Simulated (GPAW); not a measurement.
# Bands by layer and vacuum level of monolayer H-NiS2, part 3 of 4

Wanted: the bands by layer, the work function or ionisation potential, and valence spectra of monolayer H-NiS2.

GPAW 26.7.0; DFT, PBEsol, PAW datasets of GPAW, plane waves, scalar-relativistic.

So far, work function, upper face (eV): step 3 (relaxing the atoms) 3.88.

## 4. Bands by layer

The main run: bands along the zone's path, the DOS and the planar potential.

File run.py:

```python
import json
import numpy as np
from ase import Atoms
from ase.parallel import paropen
from gpaw import GPAW, PW, FermiDirac, Mixer, MixerDif, setup_paths

setup_paths.insert(0, '.')
atoms = Atoms(['S', 'Ni', 'S'],
              cell=[[3.457334, -2e-06, 0.0], [-1.728668, 2.99415, 0.0], [0.0, 0.0, 17.143441]],
              scaled_positions=[[0.666666, 0.333332, 0.562628], [0.333334, 0.666668, 0.5], [0.666666, 0.333332, 0.437372]],
              pbc=(True, True, True),
              magmoms=[0.0, 1.0, 0.0])
params = dict(mode=PW(420),
              xc='PBEsol',
              kpts={'size': (12, 12, 1), 'gamma': True},
              occupations=FermiDirac(0.05),
              nbands=-8,
              maxiter=200,
              txt='gs.txt',
              mixer=MixerDif(0.05, 8, 80))
atoms.calc = calc = GPAW(**params)
atoms.get_potential_energy()
ef = calc.get_fermi_level()
nk, ns = len(calc.get_ibz_k_points()), calc.get_number_of_spins()
out = dict(free=atoms.get_potential_energy(force_consistent=True), ef=ef, nel=calc.get_number_of_electrons(), cell=atoms.cell[:], frac=atoms.get_scaled_positions(wrap=False),
           eig=[[calc.get_eigenvalues(k, s) for k in range(nk)] for s in range(ns)], forces=atoms.get_forces(apply_constraint=False), moments=atoms.get_magnetic_moments())
out['v'] = calc.get_electrostatic_potential().mean(axis=(0, 1))
out['site_potential'] = calc.get_atomic_electrostatic_potentials()
dos = calc.dos(shift_fermi_level=False)
e = ef + np.arange(-30, 12, 0.05)
out['e'], out['dos'] = e - ef, dos.raw_dos(e, width=0.15)
kpts = [[0.333333, 0.333333, 0.0], [0.316667, 0.316667, 0.0], [0.3, 0.3, 0.0], [0.283333, 0.283333, 0.0], ..., [0.35, 0.3, 0.0]]  # list cut here
bands = calc.fixed_density(kpts=kpts, symmetry='off', txt='bands.txt', convergence={'bands': -2})
out['band_e'] = [[bands.get_eigenvalues(k, s) for k in range(len(kpts))] for s in range(ns)]
bands.write('bands.gpw', mode='all')
with paropen('out.json', 'w') as f:
    json.dump(out, f, default=lambda a: a.tolist())
```

Run with:

```sh
> gpaw-setup -f PBEsol S > setup.log
> gpaw-setup -f PBEsol Ni > setup.log
> OMP_NUM_THREADS=1 mpirun -n 4 gpaw python run.py > run.log
```

Numbers of over 12 decimals in the logs are rounded to 6 here.

The program printed:

```text
__  _  _
 | _ |_)|_||  |
 |__||  | ||/\| - 26.7.0

units:  Angstrom and eV
cores:  4
OpenMP: True

Versions:

Paths:

Git-hashes:

OMP_NUM_THREADS: 1

Environment variables:
  GPAW_CPUPY:          False
  GPAW_DEBUG:          False
  GPAW_MPI_BACKEND:    cgpaw
  GPAW_MPI_OPTIONS:    None
  GPAW_NO_C_EXTENSION: False
  GPAW_NO_GPU_MPI:     False
  GPAW_TRACE:          False
  GPAW_USE_GPUS:       False

Input parameters:
  mode=PW(ecut=420.0),
  kpts=MonkhorstPack(size=(12, 12, 1), gamma=True),
  maxiter=200,
  mixer=Pulay(name='pulay', nmaxold=8, beta=0.05, weight=80, sigma=0.015, g_ss=None),
  nbands=-8,
  occupations=Occupations(name='fermi-dirac', width=0.05, fixmagmom=False),
  xc=XC(name='PBEsol')

Diagonalizing LCAO Hamiltonian
Converting LCAO to pw mode

           S
        Ni

           S

Atoms  # Å, Bohr magnetons
|   | symbol |         x |        y |        z |    initial magnetic moments |
|---|--------|-----------|----------|----------|-----------------------------|
| 0 |      S |  1.728667 | 0.998045 | 9.645380 | ( 0.0000,  0.0000,  0.0000) |
| 1 |     Ni | -0.000001 | 1.996103 | 8.571720 | ( 0.0000,  0.0000,  1.0000) |
| 2 |      S |  1.728667 | 0.998045 | 7.498061 | ( 0.0000,  0.0000,  0.0000) |

Unit cell  # Å
| periodic |         x |         y |         z |   lengths |     angles |
|----------|-----------|-----------|-----------|-----------|------------|
|      yes |  3.457334 | -0.000002 |  0.000000 |  3.457334 |  90.000000 |
|      yes | -1.728668 |  2.994150 |  0.000000 |  3.457344 |  90.000000 |
|      yes |  0.000000 |  0.000000 | 17.143441 | 17.143441 | 119.999957 |

Number of symmetries: 2
Symmetry operations  # r_c * U_cc + t_c -> r_c
|   | kind |            matrix            |
|---|------|------------------------------|
| 0 |  E   |  1, 0, 0,  0, 1, 0,  0, 0, 1 |
| 1 |  σ   |  1, 0, 0,  0, 1, 0,  0, 0,-1 |

BZ-sampling:
  Number of BZ points: 144
  Number of IBZ points: 74

  Monkhorst-Pack size: [12, 12, 1]
  Monkhorst-Pack shift: [0.041667, 0.041667, 0.0]

K-points  # in reciprocal-cell coordinates
|     |                                coordinates |     weight |
|-----|--------------------------------------------|------------|
|   0 | ( -0.00000000,  -0.00000000,   0.00000000) | 0.00694444 |
|   1 | ( -0.00000000,   0.08333333,   0.00000000) | 0.01388889 |
|   2 | ( -0.00000000,   0.16666667,   0.00000000) | 0.01388889 |
|   3 | ( -0.00000000,   0.25000000,   0.00000000) | 0.01388889 |
|   4 | ( -0.00000000,   0.33333333,   0.00000000) | 0.01388889 |
|   5 | ( -0.00000000,   0.41666667,   0.00000000) | 0.01388889 |
|   6 | ( -0.00000000,   0.50000000,   0.00000000) | 0.00694444 |
|   7 | (  0.08333333,  -0.41666667,   0.00000000) | 0.01388889 |
|   8 | (  0.08333333,  -0.33333333,   0.00000000) | 0.01388889 |
|   9 | (  0.08333333,  -0.25000000,   0.00000000) | 0.01388889 |
| ... |                                            |            |
|  73 | (  0.50000000,   0.50000000,   0.00000000) | 0.00694444 |

Plane wave coefficients: 3487
Cutoff: 420.0 eV

Spin-components: 2 (collinear spins)
Bands:           22
Projectors:      16
Spin-degeneracy: 1
Datatype:        complex128

  Storage: CPU
  Wave functions: 180_200_064 bytes (45_050_016 per core)
  Projectors: 94_195_488 bytes (23_548_872 per core)

Parallelization:
  kpt:    4
  domain: 1
  band:   1

Density:
  Valence electrons: 28.0
  Components: 2
  Grid points: [18 18 84]
  Charge: 0.0  # |e|

Potential:
  Grid points: [18 18 84]

species:
  S:
    name:    Sulfur
    Z:       16.0
    valence: 6
    core:    10
    charge:  0.0  # [|e|]
    compensation charges:
      type: gauss
      rc: 0.24  # [Å]
      lmax: 2
    cutoffs:
      filter: 1.77  # [Å]
      core: 1.66  # [Å]
    projectors
    | kind |    occ | energy [eV] | rcut [Å] |
    |------|--------|-------------|----------|
    |   3s |  2.000 |     -17.192 |    0.974 |
    |   3p |  4.000 |      -6.978 |    0.979 |
    |    s |        |      10.020 |    0.974 |
    |    p |        |      20.234 |    0.979 |
    |    d |        |       0.000 |    0.900 |

    Using partial waves for S as LCAO basis

  Ni:
    name:    Nickel
    Z:       28.0
    valence: 16
    core:    12
    charge:  0.0  # [|e|]
    compensation charges:
      type: gauss
      rc: 0.36  # [Å]
      lmax: 2
    cutoffs:
      filter: 2.14  # [Å]
      core: 1.98  # [Å]
    projectors
    | kind |    occ | energy [eV] | rcut [Å] |
    |------|--------|-------------|----------|
    |   4s |  2.000 |      -5.661 |    1.164 |
    |   3p |  6.000 |     -71.261 |    1.207 |
    |   4p |  0.000 |      -1.193 |    1.207 |
    |   3d |  8.000 |      -8.901 |    1.138 |
    |    s |        |      21.550 |    1.164 |
    |    d |        |      18.310 |    1.138 |

    Using partial waves for Ni as LCAO basis

Reference energy: -63012.987490  # eV

eigensolver:
  PPCG
  Converge bands: occupied
  niter=2

density mixing:
  Pulay-Mixer
  Linear mixing parameters: 0.05
  Old densities: 8
  Fourier metric: weight=80, sigma=0.015

occupation numbers:
  Fermi-Dirac:
    width: 0.0500  # eV

poisson solver:
  ecut: 3360.0  # eV

xc functional:
  name: PBEsol with 2 nearest neighbor stencil

Initialization done in: 1.512 s

convergence criteria:
- Maximum [total energy] change in last 3 cyles: 0.0005 eV / valence electron
- Maximum integral of absolute [dens]ity change: 0.0001 electrons / valence electron
- Maximum integral of absolute [eigenst]ate change: 4e-08 eV^2 / valence electron
maximum number of iterations: 200

SCF iterations
|iter     |     time |      energy | eigst |  dens |  magmom |
|---------|----------|-------------|-------|-------|---------|
|iter:   1|       0s |  -17.996265 | +0.43 |       |  +1.0004|
|iter:   2|       4s |  -17.272686 | -0.79 | -0.96 |  +0.9574|
|iter:   3|       8s |  -16.855460 | -1.16 | -1.05 |  +0.8378|
|iter:   4|      13s |  -16.931049 | -1.57 | -1.22 |  +0.8030|
|iter:   5|      17s |  -16.954451 | -1.28 | -1.19 |  +0.3195|
|iter:   6|      21s |  -16.860212 | -2.49 | -1.45 |  +0.3447|
|iter:   7|      26s |  -16.831904 | -2.38 | -1.57 |  +0.1389|
|iter:   8|      30s |  -16.831128 | -3.71 | -2.00 |  +0.1313|
|iter:   9|      35s |  -16.835186c| -2.82 | -2.02 |  +0.0414|
|iter:  10|      39s |  -16.833079c| -3.78 | -2.28 |  +0.0345|
|iter:  11|      43s |  -16.833026c| -5.01 | -2.57 |  +0.0404|
|iter:  12|      48s |  -16.833887c| -4.13 | -2.50 |  +0.0104|
|iter:  13|      52s |  -16.833934c| -5.25 | -3.03 |  +0.0058|
|iter:  14|      56s |  -16.833996c| -5.25 | -3.10 |  +0.0036|
|iter:  15|      61s |  -16.833991c| -6.20 | -3.55 |  +0.0025|
|iter:  16|      66s |  -16.833996c| -6.38 | -3.65 |  -0.0004|
|iter:  17|      70s |  -16.834002c| -7.17 | -3.85 |  +0.0008|
|iter:  18|      72s |  -16.834002c| -7.86c| -4.08c|  +0.0008|

Converged in 18 steps
SCF loop duration: 76.674 s (4.260 s/step)
Energy contributions relative to reference atoms: (reference = -63012.987490)

Energy contributions:
  Kinetic:          16.473789
  Coulomb:         -13.203719
  Zero:              0.152966
  External:          0.000000
  Xc:              -20.251549
  Entropy:          -0.010979
  Spinorbit:         0.000000
  ----------------------------
  Free energy:     -16.839491
  Extrapolated:    -16.834002

dipole moment: (2.032831, -1.173670, 0.000007)  # |e|*Ang

Total magnetic moment: (0.000000, 0.000000, 0.000766)

Local magnetic moments
|        x |        y |        z |
|----------|----------|----------|
| 0.000000 | 0.000000 | 0.000174 |  # S    0
| 0.000000 | 0.000000 | 0.000300 |  # Ni   1
| 0.000000 | 0.000000 | 0.000174 |  # S    2

Fermi level: -0.776
Eigenvalues  # (at kpt = [-0.000, -0.000, 0.000])
| band index |      eig [eV] | occ [0-1] |      eig [eV] | occ [0-1] |
|------------|---------------|-----------|---------------|-----------|
|          0 |       -65.339 |     1.000 |       -65.338 |     1.000 |
|        ... |               |           |               |           |
|          4 |       -13.786 |     1.000 |       -13.785 |     1.000 |
|          5 |        -7.622 |     1.000 |        -7.623 |     1.000 |
|          6 |        -6.240 |     1.000 |        -6.239 |     1.000 |
|          7 |        -6.240 |     1.000 |        -6.239 |     1.000 |
|          8 |        -4.402 |     1.000 |        -4.401 |     1.000 |
|          9 |        -4.402 |     1.000 |        -4.401 |     1.000 |
|         10 |        -2.638 |     1.000 |        -2.638 |     1.000 |
|         11 |        -0.804 |     0.635 |        -0.805 |     0.640 |
|         12 |        -0.682 |     0.131 |        -0.681 |     0.130 |
|         13 |        -0.682 |     0.131 |        -0.681 |     0.130 |
|         14 |        -0.538 |     0.008 |        -0.537 |     0.008 |
|         15 |        -0.538 |     0.008 |        -0.537 |     0.008 |
|         16 |         1.512 |     0.000 |         1.511 |     0.000 |
|         17 |         2.667 |     0.000 |         2.666 |     0.000 |
|         18 |         3.243 |     0.000 |         3.241 |     0.000 |
|         19 |         3.798 |     0.000 |         3.798 |     0.000 |
|        ... |               |           |               |           |
|         21 |         5.502 |     0.000 |         5.502 |     0.000 |

No gap
No difference between direct/indirect transitions

Forces  # eV/Ang
|        x |       y |        z |
|----------|---------|----------|
| -0.00004 | 0.00002 |  0.00860 |  # S    0
|  0.00001 | 0.00001 |  0.00000 |  # Ni   1
| -0.00004 | 0.00002 | -0.00860 |  # S    2

Force computation time: 0.224  # s
```

Wall time 2.7 min (4 MPI ranks of Arm Neoverse V2, shared host); 11 min of CPU time.

This step gave:

```
absolute magnetization    : 0 μB
work function, upper face : 3.880 eV
work function, lower face : 3.880 eV
DOS at the Fermi level    : 1.336 states/eV/cell
```

A(k,E), total, spin up over k along the path and E. Zero: Fermi level.

Values in eV⁻¹, 12 rows by 16 columns, each cell a mean:
```
0.21 0.29 0.51 1.05 1.60 1.31 1.33 1.25 1.71 1.96 1.33 1.13 1.10 1.02 0.43 0.21
1.09 1.03 0.89 0.79 1.25 3.71 4.60 4.45 2.00 0.51 0.26 0.19 0.17 0.29 0.89 1.08
0.31 0.32 0.45 1.15 2.74 1.29 0.43 0.66 2.42 1.97 0.59 0.23 0.19 0.21 0.27 0.31
1.19 1.26 1.77 2.43 0.91 0.64 0.80 0.73 0.60 1.77 2.82 2.04 1.54 1.42 1.26 1.19
1.92 2.32 2.18 1.35 1.13 0.83 0.63 0.72 1.01 1.21 1.38 2.21 2.72 2.63 2.29 1.91
1.89 1.40 0.90 0.39 0.27 0.32 0.39 0.36 0.28 0.29 0.50 0.78 0.81 1.00 1.45 1.90
1.19 1.11 1.02 1.17 1.85 2.12 2.10 2.11 2.08 1.47 0.64 0.39 0.35 0.47 0.97 1.19
0.35 0.49 1.02 1.37 0.70 0.34 0.30 0.31 0.44 1.13 1.96 1.84 1.57 1.25 0.61 0.36
1.44 1.42 1.33 1.18 1.14 1.29 1.69 1.48 1.17 1.19 1.32 1.77 2.12 2.22 1.66 1.44
1.26 1.98 1.77 1.30 1.32 1.26 0.86 1.07 1.35 1.17 1.17 1.19 1.19 1.28 1.85 1.28
1.32 0.47 0.33 0.87 1.23 1.11 1.05 1.07 1.18 1.14 0.40 0.20 0.17 0.18 0.35 1.29
1.06 1.10 1.07 0.64 0.22 0.23 0.27 0.25 0.21 0.42 1.02 0.63 0.28 0.42 0.97 1.06
```
Columns: k along the path (Å⁻¹) from 0 to 2.87; rows upwards: E (eV) from -7.7 to 0.981.

A(k,E), total, spin dn over k along the path and E. Zero: Fermi level.

Ten even steps from '_' (0.12 eV⁻¹) to '@' (6.18 eV⁻¹), each cell a mean:
```
____________..::..______________..::::......::::..__________
________....::::--==--============--::......____..::..______
::::::............::**@@@@@@**--..__________________..::::::
________________..++++::..::++++::__________________________
____________..::++==..________--++--..______________________
........::::--++--______________::++==::..____________......
::::::::::--==::__________________..==++==--::::::::::::::::
____..::----......::::::::::::::::....::==++++++==--::..____
--======--::::::..______________..::::::..::----========----
++++==--::..__________________________....::::::::::--==++++
..________________________________________________________..
....____________..::--========--..______________________....
::::::::::::::--==--::......::--====--....________..::::::::
__________..::::__________________..::----::::::::::..______
______..::::..________________________..::------::..________
::::::::..........................::::::::::----====--::::::
----::::--::::..::::==========--....______........::--------
....::----::::::::::..______..::::....::::::::::::::::::....
..::..______......______________........______________..::..
::..________..::::::::::::::::::::::..__________________..::
::::......::..______________________....________________..::
____......____________________________..::..________..::..__
```
Columns: k along the path (Å⁻¹) from 0 to 2.87; rows upwards: E (eV) from -7.7 to 0.981.

A(k,E), top over k along the path and E. Zero: Fermi level.

Ten even steps from '_' (0.02 eV⁻¹) to '@' (1.47 eV⁻¹), each cell a mean:
```
____________::==--..____________::====::..........__________
______....::::--++**==------==****==::......____..::::..____
::::::::........::--**@@@@@@##--..__________________..::::::
________________..--==::::::====..__________________________
______________..--::__________::--..________________________
__________..::--::______________..--::..____________________
________..::--..________..________..----::..........________
____..::--::____..::::::::::::::....__..--======----::..____
------::..........______________..................::::------
..........______________________________....................
____________________________________________________________
____________________..........______________________________
....................__________........______________........
____________..______________________................________
________....____________________________..::......__________
........__________________________________....::::::::......
====--::::..______________________________......::::--======
....::--==----::....____________....::--====----------::....
__________........______________....::....__________________
______________..------------------::________________________
____________________..........______..______________________
____________________________________________________________
```
Columns: k along the path (Å⁻¹) from 0 to 2.87; rows upwards: E (eV) from -7.7 to 0.981.

A(k,E), middle over k along the path and E. Zero: Fermi level.

Ten even steps from '0' (0.06 eV⁻¹) to '9' (3.93 eV⁻¹), each cell a mean:
```
000000010000000001100000000000
000000001111211111000000000000
000000000135564100000000000000
000000001441114420000000000000
000000135300000243100000000000
222334453000000025532100011222
554433520000000001466544455555
111345211111111111125777532111
556752210000000001222345677655
997431000000000000012222345799
111100000000000000000000001111
000000001234443210000000000000
000111123221111233211000001000
000001110000000001122222110000
000011000000000000011222100000
111111122112221122232222332111
222232222356665421100011123222
012322222311011221111111112210
121000111000000011100000000121
210000122211111222100000000012
221112210000000000220000000022
011210000000000000012100012210
```
Columns: k along the path (Å⁻¹) from 0 to 2.87; rows upwards: E (eV) from -7.7 to 0.981.

Peaks of A(k,E) at the labelled points: for each region the eleven nearest the zero at most, each over 6 % of that point's highest, and the highest may be left out; weight and spread sum the levels within three half widths or 0.3 eV, so near peaks share levels. Peaks of the spectral function, the first 40 of 58 rows:

```csv
point,weight on,E (eV),A (1/eV),weight near the peak,rms spread of levels (eV)
K,total,-7.12,4.705,2,0
K,total,-6.64,4.784,2,0
K,total,-5.64,5.181,4,0.167
K,total,-5.34,5.138,4,0.167
K,total,-3.82,4.558,2,0
K,total,-2.7,9.969,6,0.107
K,total,-1.42,4.53,2,0
K,total,0,4.358,2,0.001
K,top,-7.12,0.189,0.076,0
K,top,-6.64,0.206,0.078,0
K,top,-5.66,0.973,0.554,0.137
K,top,-3.82,0.417,0.186,0
K,top,-2.48,0.738,0.391,0.087
K,top,-1.42,0.158,0.062,0
K,top,0,0.626,0.291,0.001
K,middle,-7.12,1.617,0.691,0
K,middle,-6.64,1.63,0.689,0
K,middle,-5.64,1.192,0.843,0.166
K,middle,-5.34,1.033,0.843,0.166
K,middle,-3.82,0.506,0.17,0
K,middle,-2.7,5.686,3.101,0.093
K,middle,-1.42,3.455,1.577,0
K,middle,0,0.539,0.224,0.001
Γ,total,-6.84,4.371,2,0
Γ,total,-5.46,8.615,4,0
Γ,total,-3.62,8.612,4,0
Γ,total,-1.86,4.453,2,0
Γ,total,0.12,15.7,10,0.101
Γ,top,-6.84,0.901,0.423,0
Γ,top,-5.46,0.194,0.084,0
Γ,top,-3.62,0.275,0.124,0
Γ,top,-1.86,0.575,0.262,0
Γ,top,0.02,1.74,1.144,0.114
Γ,middle,-6.84,1.163,0.523,0
Γ,middle,-5.46,3.899,1.822,0
Γ,middle,-3.62,2.552,1.184,0
Γ,middle,-1.86,0.975,0.436,0
Γ,middle,0.1,3.091,1.751,0.084
M,total,-5.84,4.588,2,0
M,total,-4.98,8.782,4,0.017
```

(Continued in part 4 of 4.)

[Logs are printed without paths, hosts, clocks, repeated set-up lines and the standing remarks that a program may print on its own settings, such as how far it seeks lower states.]

[Hosts, paths, dates, database ids (printed as entryN), source tags and the programs' standing remarks are cut or masked in the printed files.]

[Maps of the electrostatic potential energy from the unnamed code leave out the sawtooth potential of an applied field or a dipole correction, so their vacuum need not be flat; work functions include it.]
